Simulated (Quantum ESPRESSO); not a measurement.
# Bands by layer and vacuum level of monolayer T-CdI2

Aim: the bands that angle-resolved photoemission would see on monolayer T-CdI2, and the vacuum level. Spin–orbit coupling is left out of the bands unless a step names it.

Main program and level: Quantum ESPRESSO 7.5; DFT, PBEsol, plane waves, ultrasoft GBRV pseudopotentials, scalar-relativistic.

## 1. The starting structure

Symmetry: P-3m1, No. 164, trigonal system. The conventional cell has a = 4.244 Å, b = 4.244 Å, c = 6.859 Å, α = 90.00°, β = 90.00°, γ = 120.00°. I has 3 Cd at 2.99 Å nearest. Cd has 6 I at 2.99 Å nearest. Farther neighbours and most contacts between anions are not listed.

## 2. The crystal that the slab is cut from

The crystal itself, as given and without relaxation, is the reference for what the surface changes.

Input file scf.in:

```
&control
  calculation = 'scf'
  prefix = 'pes'
  outdir = './tmp'
  pseudo_dir = './pp'
  tprnfor = .true.
  tstress = .true.
/
&system
  ibrav = 0
  nat = 3
  ntyp = 2
  ecutwfc = 40.0
  ecutrho = 200.0
  occupations = 'smearing'
  nbnd = 17
  smearing = 'fd'
  degauss = 0.00147
/
&electrons
  conv_thr = 1.8e-08
  mixing_beta = 0.5
  electron_maxstep = 120
/
ATOMIC_SPECIES
I 126.9045 i_pbesol_v1.uspp.F.UPF
Cd 112.4140 cd_pbesol_v1.uspp.F.UPF
CELL_PARAMETERS angstrom
 4.244000000 0.000000000 0.000000000
 -2.122000000 3.675411814 0.000000000
 0.000000000 0.000000000 6.859000000
ATOMIC_POSITIONS crystal
I 0.666666667 0.333333333 0.750800000
I 0.333333333 0.666666667 0.249200000
Cd 0.000000000 0.000000000 0.000000000
K_POINTS automatic
6 6 4 0 0 0
```

Command:

```
$ OMP_NUM_THREADS=1 mpirun -n 4 pw.x -nk 4 -in scf.in > scf.out
```

Output:

```text
Program PWSCF v.7.5 starts

     This program is part of the open-source Quantum ESPRESSO suite
     for quantum simulation of materials; please cite
         "P. Giannozzi et al., J. Phys.:Condens. Matter 21 395502 (2009);
         "P. Giannozzi et al., J. Phys.:Condens. Matter 29 465901 (2017);
         "P. Giannozzi et al., J. Chem. Phys. 152 154105 (2020);
          URL
     in publications or presentations arising from this work. More details at

     Parallel version (MPI & OpenMP), running on       4 processor cores
     Number of MPI processes:                 4
     Threads/MPI process:                     1

     MPI processes distributed on     1 nodes
     123361 MiB available memory on the printing compute node when the environment starts

     Current dimensions of program PWSCF are:
     Max number of different atomic species (ntypx) = 10
     Max number of k-points (npk) =  40000
     Max angular momentum in pseudopotentials (lmaxx) =  4
     Message from routine setup:
     using ibrav=0 with symmetry is DISCOURAGED, use correct ibrav instead

     K-points division:     npool     =       4
     Subspace diagonalization in iterative solution of the eigenvalue problem:
     a serial algorithm will be used

     G-vector sticks info
     --------------------
     sticks:   dense  smooth     PW     G-vecs:    dense   smooth      PW
     Sum         889     703    211                34439    24635    4019

     Using Slab Decomposition

     bravais-lattice index     =            0
     lattice parameter (alat)  =       8.0200  a.u.
     unit-cell volume          =     722.0026 (a.u.)^3
     number of atoms/cell      =            3
     number of atomic types    =            2
     number of electrons       =        26.00
     number of Kohn-Sham states=           17
     kinetic-energy cutoff     =      40.0000  Ry
     charge density cutoff     =     200.0000  Ry
     scf convergence threshold =      1.8E-08
     mixing beta               =       0.5000
     number of iterations used =            8  plain     mixing
     Exchange-correlation= SLA  PW   PSX  PSC
                           (   1   4  10   8   0   0   0)

     celldm(1)=   8.019998  celldm(2)=   0.000000  celldm(3)=   0.000000
     celldm(4)=   0.000000  celldm(5)=   0.000000  celldm(6)=   0.000000

     crystal axes: (cart. coord. in units of alat)
               a(1) = (   1.000000   0.000000   0.000000 )
               a(2) = (  -0.500000   0.866025   0.000000 )
               a(3) = (   0.000000   0.000000   1.616164 )

     reciprocal axes: (cart. coord. in units 2 pi/alat)
               b(1) = (  1.000000  0.577350 -0.000000 )
               b(2) = (  0.000000  1.154701  0.000000 )
               b(3) = (  0.000000 -0.000000  0.618749 )

     PseudoPot. # 1 for I  read from file:
     ./pp/i_pbesol_v1.uspp.F.UPF
     Pseudo is Ultrasoft + core correction, Zval =  7.0
     Generated by new atomic code, or converted to UPF format
     Using radial grid of  893 points,  6 beta functions with:
                l(1) =   0
                l(2) =   0
                l(3) =   1
                l(4) =   1
                l(5) =   2
                l(6) =   2
     Q(r) pseudized with  8 coefficients,  rinner =    1.500   1.500   1.500
                                                       1.500   1.500

     PseudoPot. # 2 for Cd read from file:
     ./pp/cd_pbesol_v1.uspp.F.UPF
     Pseudo is Ultrasoft + core correction, Zval = 12.0
     Generated by new atomic code, or converted to UPF format
     Using radial grid of  889 points,  6 beta functions with:
                l(1) =   0
                l(2) =   0
                l(3) =   1
                l(4) =   1
                l(5) =   2
                l(6) =   2
     Q(r) pseudized with  6 coefficients,  rinner =    1.000   1.000   1.000
                                                       1.000   1.000

     atomic species   valence    mass     pseudopotential
     I                 7.00   126.90450     I ( 1.00)
     Cd               12.00   112.41400     Cd( 1.00)

     12 Sym. Ops., with inversion, found

   Cartesian axes

     site n.     atom                  positions (alat units)
         1        I      tau(   1) = (   0.5000000   0.2886751   1.2134159  )
         2        I      tau(   2) = (  -0.0000000   0.5773503   0.4027481  )
         3        Cd     tau(   3) = (   0.0000000   0.0000000   0.0000000  )

     number of k points=    24  Fermi-Dirac smearing, width (Ry)=  0.0015
                       cart. coord. in units 2pi/alat
        k(    1) = (   0.0000000   0.0000000   0.0000000), wk =   0.0138889
        k(    2) = (   0.0000000   0.0000000   0.1546873), wk =   0.0277778
        k(    3) = (   0.0000000   0.0000000  -0.3093745), wk =   0.0138889
        k(    4) = (   0.0000000   0.1924501   0.0000000), wk =   0.0833333
        k(    5) = (   0.0000000   0.1924501   0.1546873), wk =   0.0833333
        k(    6) = (   0.0000000   0.1924501  -0.3093745), wk =   0.0833333
        k(    7) = (   0.0000000   0.3849002   0.0000000), wk =   0.0833333
        k(    8) = (   0.0000000   0.3849002   0.1546873), wk =   0.0833333
        k(    9) = (   0.0000000   0.3849002  -0.3093745), wk =   0.0833333
        k(   10) = (   0.0000000  -0.5773503   0.0000000), wk =   0.0416667
        k(   11) = (   0.0000000  -0.5773503   0.1546873), wk =   0.0833333
        k(   12) = (   0.0000000  -0.5773503  -0.3093745), wk =   0.0416667
        k(   13) = (   0.1666667   0.2886751   0.0000000), wk =   0.0833333
        k(   14) = (   0.1666667   0.2886751   0.1546873), wk =   0.1666667
        k(   15) = (   0.1666667   0.2886751  -0.3093745), wk =   0.0833333
        k(   16) = (   0.1666667   0.4811252   0.0000000), wk =   0.1666667
        k(   17) = (   0.1666667   0.4811252   0.1546873), wk =   0.1666667
        k(   18) = (   0.1666667   0.4811252  -0.3093745), wk =   0.1666667
        k(   19) = (   0.3333333   0.5773503   0.0000000), wk =   0.0277778
        k(   20) = (   0.3333333   0.5773503   0.1546873), wk =   0.0555556
        k(   21) = (   0.3333333   0.5773503  -0.3093745), wk =   0.0277778
        k(   22) = (   0.0000000   0.1924501  -0.1546873), wk =   0.0833333
        k(   23) = (   0.0000000   0.3849002  -0.1546873), wk =   0.0833333
        k(   24) = (  -0.1666667   0.4811252  -0.1546873), wk =   0.1666667

     Dense  grid:    34439 G-vectors     FFT dimensions: (  40,  40,  60)

     Smooth grid:    24635 G-vectors     FFT dimensions: (  36,  36,  54)

     Estimated max dynamical RAM per process >      58.90 MB

[...]
estimated scf accuracy    <       0.02741978 Ry

     iteration #  2     ecut=    40.00 Ry     beta= 0.50
     Davidson diagonalization with overlap
     ethr =  1.05E-04,  avg # of iterations =  2.2

     negative rho (up, down):  2.061E-02 0.000E+00

     total cpu time spent up to now is        7.6 secs

     total energy              =    -244.86398156 Ry
     estimated scf accuracy    <       0.00263267 Ry

     iteration #  3     ecut=    40.00 Ry     beta= 0.50
     Davidson diagonalization with overlap
     ethr =  1.01E-05,  avg # of iterations =  2.7

     negative rho (up, down):  2.070E-02 0.000E+00

     total cpu time spent up to now is        8.9 secs

     total energy              =    -244.86406277 Ry
     estimated scf accuracy    <       0.00057637 Ry

     iteration #  4     ecut=    40.00 Ry     beta= 0.50
     Davidson diagonalization with overlap
     ethr =  2.22E-06,  avg # of iterations =  4.1

     negative rho (up, down):  2.070E-02 0.000E+00

     total cpu time spent up to now is       10.4 secs

     total energy              =    -244.86411256 Ry
     estimated scf accuracy    <       0.00004055 Ry

     iteration #  5     ecut=    40.00 Ry     beta= 0.50
     Davidson diagonalization with overlap
     ethr =  1.56E-07,  avg # of iterations =  4.2

     negative rho (up, down):  2.071E-02 0.000E+00

     total cpu time spent up to now is       12.1 secs

     total energy              =    -244.86413400 Ry
     estimated scf accuracy    <       0.00000329 Ry

     iteration #  6     ecut=    40.00 Ry     beta= 0.50
     Davidson diagonalization with overlap
     ethr =  1.26E-08,  avg # of iterations =  4.0

     negative rho (up, down):  2.071E-02 0.000E+00

     total cpu time spent up to now is       13.9 secs

     total energy              =    -244.86413587 Ry
     estimated scf accuracy    <       0.00000169 Ry

     iteration #  7     ecut=    40.00 Ry     beta= 0.50
     Davidson diagonalization with overlap
     ethr =  6.49E-09,  avg # of iterations =  2.1

     negative rho (up, down):  2.072E-02 0.000E+00

     total cpu time spent up to now is       15.3 secs

     End of self-consistent calculation

          k = 0.0000 0.0000 0.0000 (  3027 PWs)   bands (ev):

    -8.2053  -7.4897  -3.5595  -3.5595  -3.4431  -3.3537  -3.3537   0.1734
     3.6486   3.6486   3.8213   3.8213   3.8288   6.3297   8.2824  10.2271
    10.2271

          k = 0.0000 0.0000 0.1547 (  3032 PWs)   bands (ev):

    -8.1364  -7.5841  -3.5593  -3.5593  -3.4369  -3.3538  -3.3538   0.4693
     3.1004   3.5728   3.5728   3.9095   3.9095   6.9567   8.3184  10.1186
    10.1186

          k = 0.0000 0.0000-0.3094 (  3074 PWs)   bands (ev):

    -8.0326  -7.7128  -3.5592  -3.5592  -3.4311  -3.3539  -3.3539   0.9268
     2.3443   3.5250   3.5250   3.9699   3.9699   7.4989   8.3247  10.0193
    10.0193

          k = 0.0000 0.1925 0.0000 (  3066 PWs)   bands (ev):

    -8.0710  -7.4696  -3.5401  -3.4973  -3.4129  -3.3599  -3.3488   0.2951
     2.4671   3.0941   3.1918   3.8615   3.9453   7.1758   8.9587   9.6978
    10.5366

          k = 0.0000 0.1925 0.1547 (  3071 PWs)   bands (ev):

    -8.0106  -7.5464  -3.5405  -3.5086  -3.4072  -3.3614  -3.3488   0.4818
     2.5889   3.0220   3.3102   3.4554   3.7952   7.1550   9.1545  10.0285
    10.6758

          k = 0.0000 0.1925-0.3094 (  3062 PWs)   bands (ev):

    -7.9111  -7.6640  -3.5402  -3.5115  -3.4056  -3.3612  -3.3489   0.7687
     2.3836   2.9503   3.2790   3.2847   3.8279   7.3738   9.1623  10.2231
    10.5035

          k = 0.0000 0.3849 0.0000 (  3102 PWs)   bands (ev):

    -7.7600  -7.4438  -3.5206  -3.4421  -3.3600  -3.3161  -3.2828   0.3329
     1.4162   2.0529   2.6419   3.6110   3.8970   6.9188   8.9684  10.1499
    10.5611

          k = 0.0000 0.3849 0.1547 (  3095 PWs)   bands (ev):

    -7.7370  -7.4656  -3.5215  -3.4490  -3.3608  -3.3161  -3.2990   0.2007
     1.6370   2.3313   2.7547   3.3348   3.7228   6.5133   9.1679  10.7905
    10.9210

          k = 0.0000 0.3849-0.3094 (  3080 PWs)   bands (ev):

[...]
10.8239

          k = 0.0000-0.5774 0.0000 (  3086 PWs)   bands (ev):

[...]
10.4132

          k = 0.0000-0.5774 0.1547 (  3094 PWs)   bands (ev):

[...]
10.4491

          k = 0.0000-0.5774-0.3094 (  3092 PWs)   bands (ev):

[...]
10.5259

          k = 0.1667 0.2887 0.0000 (  3076 PWs)   bands (ev):

[...]
10.5929

          k = 0.1667 0.2887 0.1547 (  3085 PWs)   bands (ev):

[...]
10.8530

          k = 0.1667 0.2887-0.3094 (  3084 PWs)   bands (ev):

[...]
10.4819

          k = 0.1667 0.4811 0.0000 (  3083 PWs)   bands (ev):

[...]
10.7065

          k = 0.1667 0.4811 0.1547 (  3090 PWs)   bands (ev):

[...]
10.8631

          k = 0.1667 0.4811-0.3094 (  3100 PWs)   bands (ev):

[...]
10.4710

          k = 0.3333 0.5774 0.0000 (  3072 PWs)   bands (ev):

[...]
11.2893

          k = 0.3333 0.5774 0.1547 (  3078 PWs)   bands (ev):

[...]
11.2322

          k = 0.3333 0.5774-0.3094 (  3090 PWs)   bands (ev):

    -7.4590  -7.4590  -3.3913  -3.3913  -3.3257  -3.3110  -3.3110   0.2282
     1.2667   1.2667   1.6388   3.7078   3.7078   7.3916   9.4003   9.4003
    10.9698

          k = 0.0000 0.1925-0.1547 (  3071 PWs)   bands (ev):

    -8.0060  -7.5529  -3.5398  -3.5009  -3.4108  -3.3598  -3.3489   0.5283
     2.3870   2.9401   3.1756   3.6761   3.9690   7.4401   8.9593   9.8337
    10.3789

          k = 0.0000 0.3849-0.1547 (  3095 PWs)   bands (ev):

    -7.7012  -7.5087  -3.5208  -3.4417  -3.3554  -3.3162  -3.2874   0.4197
     1.1737   2.1834   2.6952   3.7428   3.8097   6.9751   8.8636  10.0952
    10.4624

          k =-0.1667 0.4811-0.1547 (  3090 PWs)   bands (ev):

    -7.5362  -7.4816  -3.4829  -3.4208  -3.3455  -3.3074  -3.2449   0.1871
     1.0642   2.0463   2.2625   3.2081   3.6685   6.9430   9.3687  10.4330
    10.4932

     the Fermi energy is     5.2722 ev

!    total energy              =    -244.86413628 Ry
     estimated scf accuracy    <       0.00000001 Ry
     smearing contrib. (-TS)   =       0.00000000 Ry
     internal energy E=F+TS    =    -244.86413628 Ry

     The total energy is F=E-TS. E is the sum of the following terms:
     one-electron contribution =     -60.27424510 Ry
     hartree contribution      =      46.64848899 Ry
     xc contribution           =    -134.81558986 Ry
     ewald contribution        =     -96.42279031 Ry

     convergence has been achieved in   7 iterations

     negative rho (up, down):  2.072E-02 0.000E+00

     Forces acting on atoms (cartesian axes, Ry/au):

     atom    1 type  1   force =     0.00000000    0.00000000    0.00277621
     atom    2 type  1   force =     0.00000000    0.00000000   -0.00277621
     atom    3 type  2   force =    -0.00000000   -0.00000000    0.00000000

     Total force =     0.003926     Total SCF correction =     0.000091

     Computing stress (Cartesian axis) and pressure

     negative rho (up, down):  2.072E-02 0.000E+00
          total   stress  (Ry/bohr**3)                   (kbar)     P=       -3.41
  -0.00002649  -0.00000000   0.00000000           -3.90       -0.00        0.00
   0.00000000  -0.00002649   0.00000000            0.00       -3.90        0.00
   0.00000000   0.00000000  -0.00001661            0.00        0.00       -2.44

     XML data file, charge density, pseudopotentials, collected wavefunctions

     Called by init_run:

     Called by electrons:

     Called by c_bands:

     Called by *egterg:

     Called by h_psi:
                                        0.00s GPU  (     198 calls)

     General routines

     Parallel routines

=------------------------------------------------------------------------------=
   JOB DONE.
=------------------------------------------------------------------------------=
```

It took 18 s on 4 MPI ranks of Intel Xeon at 2.50GHz (Skylake/Cascade Lake), shared host.

Numbers from this step:

| Quantity | Value |
| --- | --- |
| free energy | -3331.5463 eV |
| Fermi energy | 5.272 eV |
| pressure | -0.341 GPa |
| gap on the k-mesh | 2.306 eV |

At this level the gap is 2.31 eV on the k-mesh of the self-consistent run, which can miss the band edges.

(Part 1 of 5 ends here.)

[Logs are printed without paths, hosts, clocks, repeated set-up lines and the standing remarks that a program may print on its own settings, such as how far it seeks lower states.]

[Hosts, paths, dates, database ids (printed as entryN), source tags and the programs' standing remarks are cut or masked in the printed files.]

[Maps of the electrostatic potential energy from the unnamed code leave out the sawtooth potential of an applied field or a dipole correction, so their vacuum need not be flat; work functions include it.]
